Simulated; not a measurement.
## SiO2 (I2_12_12_1): band gap by G0W0 on LDA

Wanted: the gap of SiO2 (I2_12_12_1) with a many-body correction, and the time that it takes.

Main program and level: unnamed code; LDA, then G0W0 on it, plane waves, PAW.

## (1) The starting structure

Symmetry: I2_12_12_1, No. 24, orthorhombic system. Conventional cell: a = 4.115 Å, b = 4.420 Å, c = 15.572 Å, α = 90.00°, β = 90.00°, γ = 90.00°. Nearest to Si lie 4 O at 1.63 to 1.65 Å. Nearest to Si lie 4 O at 1.62 to 1.66 Å. O has 2 Si at 1.62 to 1.65 Å nearest. Nearest to O lie 2 Si at 1.63 Å. O has 2 Si at 1.66 Å nearest. Farther neighbours and most contacts between anions are not listed.

The start is a cell from the Crystallography Open Database.

The logs state that the PAW files were generated under PBE.

## (2) Relaxation

The structure is relaxed first.

This step: DFT, LDA, plane waves, PAW; PAW set soft_1.

input.yaml

```yaml
crystal:
  lattice:
    - [-2.0577, 2.21005, 7.7862]
    - [2.0577, -2.21005, 7.7862]
    - [2.0577, 2.21005, -7.7862]
  atoms:
    - { symbol: Si, position: [0.56134, 0.81134, 0.75] }
    - { symbol: Si, position: [0.93866, 0.68866, 0.25] }
    - { symbol: Si, position: [0.81175, 0.06175, 0.75] }
    - { symbol: Si, position: [0.68825, 0.43825, 0.25] }
    - { symbol: O, position: [0.69644, 0.36527, 0.80753] }
    - { symbol: O, position: [0.05774, 0.88891, 0.69247] }
    - { symbol: O, position: [0.80356, 0.61109, 0.66883] }
    - { symbol: O, position: [0.44226, 0.13473, 0.83117] }
    - { symbol: O, position: [0.25, 0.5724, 0.3224] }
    - { symbol: O, position: [0.75, 0.9276, 0.1776] }
    - { symbol: O, position: [0.55307, 0.75, 0.30307] }
    - { symbol: O, position: [0.94693, 0.25, 0.19693] }
kpoints:
  mp_grid: { grid: [6, 6, 6] }
hamiltonian:
  xc: lda
  pseudopotentials: { kind: paw, paw: { folder: soft_1 }, xc_functional: pbe }
scf:
  occupations: { method: fermi_dirac, width: 0.02 }
relax:
  f_tol: 0.02
  max_steps: 60
```

Started as:

```
> dft run input.yaml --threads 3 --pin off --max-ram 92160MiB --backend cuda --events-out ev --progress --plain --runs-dir out --devices 1 --max-vram 13GiB
```

Numbers of over 12 decimals in the logs are rounded to 6 here.

Log:

```text
basis.fft_grid_basis auto: the FFT boxes are laid along the combinations [[1, 0, 1], [0, 1, 1], [0, 0, 1]] of the cell's own vectors, 4.420, 4.115 and 8.351 Å long. The dense box has 30×30×60 points. Along the cell's own vectors, as sized, it would have 60×60×60, 4.00 times as many. Of the 4 symmetry operations that the crystal satisfies within crystal.symmetry.tolerance (time reversal apart; of a slab, those that ke [...]
GPUs: using 1 of 1 available (devices: 1).
Engine: dft, x86_64-unknown-linux-gnu
Pseudopotentials: kind: paw
Pseudopotential: Si, paw, valence charge 4, recommended cutoff 420 eV (normal), soft_1/Si.paw
Pseudopotential: O, paw, valence charge 6, recommended cutoff 420 eV (normal), soft_1/O.paw
Functional definition: SPW92
  exchange = slater_x
  correlation = pw_c
device memory: the entry about to start is reckoned to put 3.3 GiB on a device that reports 52.6 GiB free (of which the cap on the GPU budget leaves the run 13.0 GiB)
GPU FFT provider: cuFFT
GPU libraries: cuBLAS 13.8.2, cuFFT 12.4.0, cuSOLVER 12.3.4
Crystal: 12 atoms, lattice volume = 141.635 Å³
Basis set: ecut = 420 eV, 2739 PW (Γ), FFT grids on a1+a3, a2+a3, a3
Bands: 44, of which v1, the nominal top of the filled ones, is band 32 counted from 1 (31 counted from 0)
Symmetry: 4 space group operations
Space group: I212121 (ITA 24), of the structure as read, at distance tolerance 5.2e-5 Å
k-points: 46 of 216 (time reversal used)
Non-local potential: Si, projectors of the file, l = 0: 2, l = 1: 2, l = 2: 1
Non-local potential: O, projectors of the file, l = 0: 2, l = 1: 2, l = 2: 1
PAW form: soft (Blöchl's): semilocal exchange-correlation on the pseudo side does not see the compensation charge
PAW frozen core: Si, regenerated for the run's functional, and the local potential with it (the file was generated under x = pbe(κ = 0.804, μ = 0.219515), c = pbe(β = 0.066725))
PAW frozen core: O, regenerated for the run's functional, and the local potential with it (the file was generated under x = pbe(κ = 0.804, μ = 0.219515), c = pbe(β = 0.066725))
PAW one-centre angular grid: Si, 110 points (default); XC on 64 Gauss nodes
PAW one-centre angular grid: O, 110 points (default); XC on 64 Gauss nodes
Initial density: superposition of atomic densities (chi_scale 0.1, normalization cell, long waves kept (reshape's long-wave potential 0.04 eV rms))
Initial wavefunctions: pseudopotential atomic-orbital guess
GPU buffer pool allocated for 54000 grid points (all kernels)
GPU transforms: local potential and band sums: pruned to the plane-wave sphere, on 30×27×60
Functional: x = slater, c = lda
SCF iter   1: F=—  HF=-6894.471775 eV  |F-HF|=—  |Δ(HF+E_count)|=         —  Δρ=1.21e-1  dr2=1.86e1  ethr=3.10e-3  ⟨swp⟩=7.4  Hψ=10078  notcnv=0
preconditioner: auto → Resta (q_TF=auto, 2.390 Å⁻¹)  ε∞=3.1  [insulator: Δε(μ)=6.602 eV  Ē_g=17.402 eV  σ=0.020 eV  W_gap=1.00  n_scr=32 (ndim 8)  ℏωp=25.0 eV  f_vac=0.005  D(μ)=0.00/eV (n_scr^D=0)  ε∞_Penn≈3.1]
SCF iter   2: F=—  HF=-6889.332634 eV  |F-HF|=—  |Δ(HF+E_count)|=    5.14e0  Δρ=4.31e-2  dr2=1.23e0  ethr=3.10e-3  ⟨swp⟩=3.6  Hψ=4572  notcnv=0  defer=230
SCF iter   3: F=—  HF=-6889.057289 eV  |F-HF|=—  |Δ(HF+E_count)|=   2.75e-1  Δρ=2.05e-2  dr2=3.36e-1  ethr=1.92e-3  ⟨swp⟩=2.0  Hψ=2116  notcnv=0  defer=230
SCF iter   4: F=—  HF=-6888.981084 eV  |F-HF|=—  |Δ(HF+E_count)|=   7.62e-2  Δρ=1.99e-3  dr2=4.79e-3  ethr=5.25e-4  ⟨swp⟩=3.0  Hψ=3246  notcnv=0  defer=230
SCF iter   5: F=—  HF=-6888.982059 eV  |F-HF|=—  |Δ(HF+E_count)|=   9.75e-4  Δρ=1.40e-3  dr2=1.91e-3  ethr=7.48e-6  ⟨swp⟩=2.1  Hψ=3649  notcnv=0  defer=230
SCF iter   6: F=—  HF=-6888.981698 eV  |F-HF|=—  |Δ(HF+E_count)|=   3.61e-4  Δρ=4.02e-4  dr2=1.64e-4  ethr=2.99e-6  ⟨swp⟩=2.0  Hψ=3129  notcnv=0  defer=230
SCF iter   7: F=-6888.981677 eV  HF=-6888.981681 eV  |F-HF|=3.82e-6  |Δ(HF+E_count)|=   1.70e-5  Δρ=7.94e-5  dr2=6.87e-6  ethr=1.56e-8  ⟨swp⟩=4.0  Hψ=9233  notcnv=0
SCF 1 converged in 7 iterations: F = -6888.981677 eV  dr2 = 6.87e-6
  greatest PAW one-centre occupation: 0.858 electrons in one spin orbital (limit 2), on the O atom at site 7 (counted from 0), in its partial waves of l = 0
relax step   1: F+E_penalty+E_count = -6888.98167728 eV  Δ(F+E_penalty+E_count) = +0.000e0 eV  max|allowed force component| = 6.178e-1 eV/Å  Δτ_max = 0.0000 Å  (7 SCF iters, dr2 threshold 1.00e-5 eV, accepted)
[...]
relax step   2: F+E_penalty+E_count = -6889.01475651 eV  Δ(F+E_penalty+E_count) = -3.308e-2 eV  max|allowed force component| = 4.634e-1 eV/Å  Δτ_max = 0.0123 Å  (4 SCF iters, dr2 threshold 2.39e-5 eV, accepted)
[...]
relax step   3: F+E_penalty+E_count = -6889.04468707 eV  Δ(F+E_penalty+E_count) = -2.993e-2 eV  max|allowed force component| = 1.014e-1 eV/Å  Δτ_max = 0.0359 Å  (5 SCF iters, dr2 threshold 1.34e-5 eV, accepted)
[...]
relax step   4: F+E_penalty+E_count = -6889.04552692 eV  Δ(F+E_penalty+E_count) = -8.398e-4 eV  max|allowed force component| = 6.971e-2 eV/Å  Δτ_max = 0.0053 Å  (5 SCF iters, dr2 threshold 6.43e-7 eV, accepted)
[...]
relax step   5: F+E_penalty+E_count = -6889.04567837 eV  Δ(F+E_penalty+E_count) = -1.514e-4 eV  max|allowed force component| = 8.292e-4 eV/Å  Δτ_max = 0.0009 Å  (5 SCF iters, accepted)
SCF converged after 5 iterations
Free energy (F): -6889.045678 eV
Harris-Foulkes:  -6889.045678 eV  (|F-HF|=7.95e-9)
Internal energy: -6889.045678 eV  (E = F + TS)
E sigma→0 (E₀):  -6889.045678 eV
Fermi energy:    5.473874 eV
--- Per-component energies (eV) ---
  E_band       = -249.473622
  E_kinetic    = 1546.563842
  E_local      = -3756.013183  (includes V_loc(G=0)·N_el)
  E_nonlocal   = 527.853009
  E_hartree    = 1364.685529
  E_xc         = -792.099674
  E_vxc        = -923.043900  (∫ρ·V_xc dr)
  E_paw        = -3162.527981  (= ΣΔE_a)
  E_vpaw       = -374.214424  (= ΣTr[D̂ρ^β])
  E_aug_tail   = 0.006751  (compensation charges beyond the density's cutoff)
  E_ewald      = -2618.626666
  E_core_change = 1.112695  (= ΣΔE_core)
  E_smearing   = -0.000000  (= −TS)
  E_closure    = 0.000000  (closes the sum)
  Σ components = -6889.045678   (vs F -6889.045678, Δ=0.00e0)
--- Forces (eV/Å), atoms counted from 1 ---
  atom   1  Si     0.00000000     0.00000000     0.00060841
  atom   2  Si     0.00000000     0.00000000    -0.00060841
  atom   3  Si     0.00000000     0.00000000     0.00040673
  atom   4  Si     0.00000000     0.00000000    -0.00040673
  atom   5  O     -0.00017045     0.00010537     0.00030104
  atom   6  O      0.00017045    -0.00010537     0.00030104
  atom   7  O     -0.00017045    -0.00010537    -0.00030104
  atom   8  O      0.00017045     0.00010537    -0.00030104
  atom   9  O     -0.00082921     0.00000000     0.00000000
  atom  10  O      0.00082921    -0.00000000     0.00000000
  atom  11  O      0.00000000     0.00023154     0.00000000
  atom  12  O      0.00000000    -0.00023154     0.00000000
  max |Σ_I F_I| component: 1.09e-18 eV/Å
--- Relaxed structure (5 steps of the walk, 5 accepted, 0 SCFs on fresh bases) ---
  F+E_penalty+E_count = -6889.04567837 eV   max|allowed force component| = 8.292e-4 eV/Å
  atoms:
    - { symbol: Si, position: [0.560787, 0.810787, 0.750000] }
    - { symbol: Si, position: [0.939213, 0.689213, 0.250000] }
    - { symbol: Si, position: [0.812762, 0.062762, 0.750000] }
    - { symbol: Si, position: [0.687238, 0.437238, 0.250000] }
    - { symbol: O, position: [0.700234, 0.367966, 0.811334] }
    - { symbol: O, position: [0.056631, 0.888900, 0.688666] }
    - { symbol: O, position: [0.799766, 0.611100, 0.667731] }
    - { symbol: O, position: [0.443369, 0.132034, 0.832269] }
    - { symbol: O, position: [0.250000, 0.579204, 0.329204] }
    - { symbol: O, position: [0.75, 0.920796, 0.170796] }
    - { symbol: O, position: [0.562954, 0.75, 0.312954] }
    - { symbol: O, position: [0.937046, 0.250000, 0.187046] }
```

Elapsed: 15 s, on 1 × NVIDIA H100 80GB HBM3 (shared by 6 runs) with 3 threads of AMD EPYC 7R13 (Zen 3), shared host; peak memory 0.96 GiB; 8.3 s of CPU time.

The steps of the relaxation:

```csv
step,energy less that of the first step (eV),largest force component (eV/Å)
1,0.0000,0.6178
2,-0.0331,0.4634
3,-0.0630,0.1014
4,-0.0639,0.0697
5,-0.0640,0.0008
```

Forces are held to the 4 operations that the run works with; a distortion that breaks them can't arise in this run.

The atoms that moved most (Å):

```csv
atom,dx,dy,dz,length
O12,0.000,-0.044,0.000,0.044
O11,0.000,0.044,0.000,0.044
O10,-0.028,0.000,0.000,0.028
O9,0.028,0.000,0.000,0.028
O8,-0.006,0.011,-0.021,0.024
O5,0.006,0.011,0.021,0.024
O7,0.006,-0.011,-0.021,0.024
O6,-0.006,-0.011,0.021,0.024
```

## (3) Bands along the symmetry lines

Levels along a band path and on the mesh show where this functional puts the band edges.

input.yaml

```yaml
crystal:
  lattice:
    - [-2.0577, 2.21005, 7.7862]
    - [2.0577, -2.21005, 7.7862]
    - [2.0577, 2.21005, -7.7862]
  atoms:
    - { symbol: Si, position: [0.5607868973, 0.8107868973, 0.75] }
    - { symbol: Si, position: [0.9392131027, 0.6892131027, 0.25] }
    - { symbol: Si, position: [0.8127622467, 0.0627622467, 0.75] }
    - { symbol: Si, position: [0.6872377533, 0.4372377533, 0.25] }
    - { symbol: O, position: [0.7002343136, 0.367965519, 0.8113341253] }
    - { symbol: O, position: [0.0566313938, 0.8889001883, 0.6886658747] }
    - { symbol: O, position: [0.7997656864, 0.6110998117, 0.6677312054] }
    - { symbol: O, position: [0.4433686062, 0.132034481, 0.8322687946] }
    - { symbol: O, position: [0.25, 0.5792044113, 0.3292044113] }
    - { symbol: O, position: [0.75, 0.9207955887, 0.1707955887] }
    - { symbol: O, position: [0.5629544324, 0.75, 0.3129544324] }
    - { symbol: O, position: [0.9370455676, 0.25, 0.1870455676] }
kpoints:
  mp_grid: { grid: [8, 8, 8] }
  band_path:
    path:
      - [[0.0, 0.0, 0.0], [0.5, 0.5, -0.5], [0.26746035, 0.73253965, -0.26746035]]
      - [[-0.26746035, 0.26746035, 0.26746035], [0.0, 0.0, 0.0], [0.27014156, -0.27014156, 0.27014156]]
      - [[0.72985844, 0.27014156, -0.27014156], [0.5, 0.5, -0.5]]
      - [[0.0, 0.0, 0.0], [0.0, 0.5, 0.0], [0.25, 0.25, 0.25], [0.5, 0.0, 0.0], [0.0, 0.0, 0.0], [0.0, 0.0, 0.5], [0.25, 0.25, 0.25]]
    npoints: 10
hamiltonian:
  xc: lda
  pseudopotentials: { kind: paw, paw: { folder: soft_1 }, xc_functional: pbe }
scf:
  occupations: { method: fermi_dirac, width: 0.02 }
  n_extra_bands: 8
output:
  eigenvalues: true
  forces: true
  stress: true
  write_density: true
  write_potential: true
  elf: true
  volumetric_format: npy
```

Log:

```text
[...]
GPUs: using 1 of 1 available (devices: 1).
[...]
GPU FFT provider: cuFFT
GPU libraries: cuBLAS 13.8.2, cuFFT 12.4.0, cuSOLVER 12.3.4
Crystal: 12 atoms, lattice volume = 141.635 Å³
Basis set: ecut = 420 eV, 2739 PW (Γ), FFT grids on a1−a2, a2, a2+a3
Bands: 40, of which v1, the nominal top of the filled ones, is band 32 counted from 1 (31 counted from 0)
Symmetry: 4 space group operations
[...]
k-points: 95 of 512 (time reversal used)
[...]
GPU buffer pool allocated for 81000 grid points (all kernels)
[...]
SCF iter   1: F=—  HF=-6894.857475 eV  |F-HF|=—  |Δ(HF+E_count)|=         —  Δρ=1.24e-1  dr2=1.94e1  ethr=3.10e-3  ⟨swp⟩=7.4  Hψ=18698  notcnv=0
[...]
SCF iter   9: F=-6889.045598 eV  HF=-6889.045598 eV  |F-HF|=5.80e-8  |Δ(HF+E_count)|=   5.57e-8  Δρ=9.38e-6  dr2=9.90e-8  ethr=1.56e-10  ⟨swp⟩=17.4  Hψ=34417  notcnv=0
SCF 1 converged in 9 iterations: F = -6889.045598 eV  dr2 = 9.90e-8
[...]
NSCF: frozen V_eff on 114 k-points
SCF converged after 9 iterations
Free energy (F): -6889.045598 eV
[...]
Internal energy: -6889.045598 eV  (E = F + TS)
E sigma→0 (E₀):  -6889.045598 eV
Fermi energy:    5.483786 eV
[...]
--- Forces (eV/Å), atoms counted from 1 ---
  atom   1  Si     0.00000000     0.00000000     0.00066830
  atom   2  Si     0.00000000     0.00000000    -0.00066830
  atom   3  Si     0.00000000     0.00000000     0.00018527
  atom   4  Si     0.00000000     0.00000000    -0.00018527
  atom   5  O     -0.00013629     0.00005124     0.00035645
  atom   6  O      0.00013629    -0.00005124     0.00035645
  atom   7  O     -0.00013629    -0.00005124    -0.00035645
  atom   8  O      0.00013629     0.00005124    -0.00035645
  atom   9  O     -0.00077765    -0.00000000     0.00000000
  atom  10  O      0.00077765     0.00000000     0.00000000
  atom  11  O      0.00000000     0.00034438     0.00000000
  atom  12  O     -0.00000000    -0.00034438     0.00000000
  max |Σ_I F_I| component: 8.67e-19 eV/Å
--- Stress (GPa, compression-positive) ---
        0.169124       0.000000       0.000000
        0.000000       0.053136       0.000000
        0.000000       0.000000      -1.415413
  P = ⅓ Tr σ = -0.3977 GPa (-3.977 kbar)
--- Band table (eV; the first three rows and the last of 95) ---
  k-point 0: bands = [... 28 lower, 2.3663, 2.5430, 2.5801, 2.6885, 8.1358, 10.2741, 10.3624, 11.1313, ... 4 higher]
  k-point 1: bands = [... 28 lower, 2.3123, 2.5087, 2.5692, 2.6652, 8.6113, 10.4685, 10.6239, 11.2085, ... 4 higher]
  k-point 2: bands = [... 28 lower, 2.2585, 2.4312, 2.6223, 2.6641, 9.7244, 10.7300, 11.2998, 11.5635, ... 4 higher]
  k-point 94: bands = [... 28 lower, 2.3860, 2.5371, 2.5579, 2.7085, 8.9631, 9.6902, 10.1046, 10.5727, ... 4 higher]
```

Elapsed: 15 s, on 1 × NVIDIA H100 80GB HBM3 (shared by 6 runs) with 3 threads; peak memory 1.1 GiB; 20 s of CPU time.

The column dr2 measures how far the density is from self-consistency, as an energy; F and HF (Harris–Foulkes) agree once it is small.

This step gave:

| Item | Value |
| --- | --- |
| pressure | -0.3977 GPa |
| filled bands | 32 |
| gap | 5.387 eV |
| valence top at | k = (0.000, 0.000, 0.450) |
| conduction bottom at | Γ |
| least direct gap | 5.447 eV |

Over mesh and path the gap is 5.387 eV, from k = (0.000, 0.000, 0.450) to k = Γ. The least direct gap found is 5.447 eV, at k = Γ. On the 8×8×8 mesh alone the same run gives 5.390 eV, so that mesh misses an edge of LDA: 5.390 − 5.387 = +0.003 eV.

The electronic bands at the labelled points (eV, zero at the top of the highest nominally filled band):

```csv
point,band 29,band 30,band 31,band 32,band 33,band 34,band 35,band 36
Γ,-0.38,-0.21,-0.17,-0.06,5.39,7.53,7.61,8.38
halfway,-0.36,-0.26,-0.10,-0.08,5.70,7.46,7.47,7.95
X,-0.36,-0.21,-0.19,-0.04,6.21,6.94,7.36,7.82
halfway,-0.43,-0.25,-0.21,-0.12,6.87,7.31,7.83,8.05
F2,-0.41,-0.36,-0.09,-0.06,7.98,8.17,8.31,8.99
jump to Σ0,-0.41,-0.36,-0.09,-0.06,7.98,8.17,8.31,8.99
halfway,-0.54,-0.35,-0.11,-0.11,6.52,7.95,8.45,8.53
Γ,-0.38,-0.21,-0.17,-0.06,5.39,7.53,7.61,8.38
halfway,-0.44,-0.30,-0.15,-0.09,6.22,7.77,8.09,8.57
Y0,-0.68,-0.41,-0.20,-0.06,7.20,7.70,8.49,8.56
jump to U0,-0.68,-0.41,-0.20,-0.06,7.20,7.70,8.49,8.56
halfway,-0.44,-0.29,-0.21,-0.03,6.60,7.47,7.50,8.10
X,-0.36,-0.21,-0.19,-0.04,6.21,6.94,7.36,7.82
jump to Γ,-0.38,-0.21,-0.17,-0.06,5.39,7.53,7.61,8.38
halfway,-0.52,-0.33,-0.14,-0.10,6.45,7.85,8.28,8.39
R,-0.40,-0.32,-0.16,-0.02,8.03,8.10,8.50,8.84
halfway,-0.34,-0.28,-0.11,-0.02,8.14,8.35,8.81,8.88
W,-0.24,-0.24,-0.03,-0.03,8.30,8.30,9.28,9.28
halfway,-0.42,-0.36,-0.12,-0.06,7.82,7.89,8.95,9.06
S,-0.63,-0.43,-0.19,-0.07,7.19,7.70,8.58,8.69
halfway,-0.42,-0.33,-0.13,-0.10,6.17,7.71,8.02,8.42
Γ,-0.38,-0.21,-0.17,-0.06,5.39,7.53,7.61,8.38
halfway,-0.49,-0.32,-0.13,-0.08,6.98,7.98,8.55,8.81
T,-0.32,-0.21,-0.05,-0.01,8.28,8.32,9.24,9.36
halfway,-0.28,-0.22,-0.05,-0.02,8.28,8.32,9.25,9.33
W,-0.24,-0.24,-0.03,-0.03,8.30,8.30,9.28,9.28
```

ELF in the bc plane of the conventional cell at fractional x = 0.240, with atoms of O within 0.2 Å of it. It is the smooth field of the valence electrons, not physical close to the nuclei.

Values, 24 rows by 14 columns, each cell a mean:
```
0.08 0.03 0.01 0.06 0.38 0.71 0.81 0.74 0.67 0.73 0.64 0.38 0.20 0.12
0.55 0.41 0.18 0.03 0.06 0.24 0.41 0.49 0.47 0.39 0.33 0.42 0.55 0.60
0.80 0.80 0.59 0.17 0.01 0.01 0.04 0.07 0.13 0.31 0.59 0.74 0.64 0.63
0.80 0.77 0.51 0.13 0.02 0.05 0.08 0.09 0.11 0.28 0.59 0.76 0.68 0.66
0.45 0.27 0.09 0.05 0.24 0.50 0.59 0.56 0.44 0.28 0.25 0.42 0.55 0.54
0.05 0.03 0.05 0.23 0.62 0.81 0.81 0.78 0.79 0.68 0.38 0.14 0.09 0.08
0.12 0.15 0.15 0.19 0.46 0.70 0.78 0.79 0.81 0.70 0.37 0.08 0.03 0.07
0.64 0.68 0.63 0.44 0.24 0.24 0.36 0.43 0.41 0.25 0.07 0.08 0.30 0.53
0.70 0.54 0.72 0.73 0.49 0.19 0.07 0.04 0.03 0.02 0.05 0.38 0.74 0.84
0.75 0.69 0.73 0.63 0.39 0.20 0.13 0.10 0.05 0.01 0.04 0.30 0.65 0.79
0.44 0.44 0.37 0.32 0.43 0.57 0.63 0.61 0.49 0.24 0.04 0.04 0.18 0.34
0.06 0.12 0.30 0.58 0.74 0.65 0.59 0.78 0.82 0.65 0.24 0.02 0.01 0.03
0.09 0.13 0.24 0.49 0.71 0.72 0.69 0.79 0.79 0.58 0.20 0.02 0.02 0.05
0.58 0.57 0.47 0.32 0.30 0.41 0.48 0.46 0.34 0.15 0.03 0.09 0.31 0.50
0.73 0.61 0.72 0.68 0.43 0.18 0.08 0.05 0.02 0.01 0.05 0.38 0.73 0.83
0.75 0.65 0.74 0.71 0.45 0.19 0.11 0.10 0.08 0.03 0.03 0.28 0.66 0.81
0.49 0.55 0.51 0.35 0.28 0.40 0.54 0.61 0.59 0.40 0.13 0.04 0.15 0.35
0.07 0.09 0.12 0.26 0.59 0.77 0.75 0.74 0.82 0.76 0.45 0.11 0.04 0.05
0.09 0.04 0.04 0.20 0.58 0.79 0.80 0.76 0.76 0.64 0.35 0.17 0.16 0.14
0.58 0.41 0.15 0.04 0.15 0.36 0.46 0.44 0.34 0.26 0.35 0.57 0.67 0.66
0.80 0.81 0.58 0.16 0.02 0.02 0.04 0.06 0.12 0.34 0.64 0.76 0.63 0.59
0.79 0.75 0.50 0.14 0.02 0.03 0.08 0.11 0.14 0.25 0.49 0.70 0.71 0.71
0.40 0.27 0.10 0.02 0.13 0.38 0.57 0.63 0.60 0.48 0.32 0.30 0.39 0.43
0.04 0.02 0.01 0.08 0.46 0.77 0.83 0.68 0.58 0.73 0.68 0.42 0.18 0.08
```
Columns run along b (4.4 Å), rows up along c (15.6 Å), edges of the conventional cell, whose origin can differ from the input's. Atoms in or near the plane, at fractional coordinates: O at (0.07, 0.63), O at (0.93, 0.13), O at (0.93, 0.87), O at (0.07, 0.37), O at (0.56, 0.00), O at (0.44, 0.50).

Electrostatic potential energy in the bc plane of the conventional cell at fractional x = 0.240, with atoms of O within 0.2 Å of it. With pseudopotentials it is smooth inside the atoms' cores, unlike the true potential.

Values in eV, 24 rows by 14 columns, each cell a mean:
```
  8  10  11  11  11   9  -8 -24 -27 -19  -1   2   4   6
  7  10  11  11  11  10   9   6   3   1  -1  -1   0   2
-22   3  11  11  11  10   9   8   6   4   2 -16 -30 -31
-18   4  11  11  11  11  10   8   6   4   2 -13 -28 -29
  8  10  11  11  11  10   8   5   5   3   1   2   3   5
  9   9   9   9   8  -2 -21 -25 -15   3   5   5   7   8
  8   7   5   4   4  -1 -15 -17  -6   8  10  10   9   9
  1  -3  -1   1   2   4   6   8  10  11  11  11  11   8
-31 -33 -29  -5   4   5   7   9  10  11  11  11   9 -13
-20 -25 -18  -2   2   4   6   8  10  11  11  11  10  -3
  7   4   1  -1  -1  -1   0   5   9  11  11  11  10   9
  7   5   4   2 -14 -32 -33 -26  -1  10  11  11  10   9
  8   6   4   2  -8 -24 -26 -18   3  11  11  11  10   9
  5   2   2   1   2   3   6   8  10  11  11  11  11   9
-27 -31 -25  -3   4   5   7   9  10  11  11  11   9  -9
-25 -29 -23  -3   2   4   7   9  10  11  11  11  10  -7
  6   2   1  -1   0   2   3   5   8  10  11  11  10   9
  8   7   5   4   4  -9 -26 -29 -18   4   8   9   9   8
  8   9   9  10   9  -1 -17 -21 -13   1   2   3   5   7
  5  10  11  11  11  10   9   7   4   1  -1  -1  -4  -2
-25   1  11  11  11  10   9   8   6   4   2 -19 -33 -33
-12   6  11  11  11  10   9   8   6   4   3  -8 -22 -23
  8  10  11  11  11  10   8   3   0   1   1   2   4   6
  8  10  11  11  11   8 -15 -31 -33 -26  -2   4   5   7
```
Columns run along b (4.4 Å; values clipped at the 3rd and 97th percentile), rows up along c (15.6 Å), edges of the conventional cell, whose origin can differ from the input's. Atoms in or near the plane, at fractional coordinates: O at (0.07, 0.63), O at (0.93, 0.13), O at (0.93, 0.87), O at (0.07, 0.37), O at (0.56, 0.00), O at (0.44, 0.50).

(Part 1 of 2 ends here.)

[Paths, hosts, dates, memory and timing lines, banners, echoed tables and standing remarks are left out of the program output.]

[Logs are printed without paths, hosts, clocks, repeated set-up lines and the standing remarks that a program may print on its own settings, such as how far it seeks lower states.]

[Runs of the session that timed out or met a known fault of the program may be left out.]

[Cells called generated may have been cut or substituted from an entry of the Crystallography Open Database or the Materials Project.]

[Hosts, paths, dates, database ids (printed as entryN), source tags and the programs' standing remarks are cut or masked in the printed files.]

[Where an RPA ε∞ is given, it is that of the G0W0 mesh and is not shown converged in it. Names of k-points follow the symmetry that the program found, which can be lower than the space group named. Band edges on a path are those of the sampled points; other points can move an edge, and change direct to indirect where valleys lie close.]

[Hybrid gaps are those of their k-mesh and are not shown converged in it.]
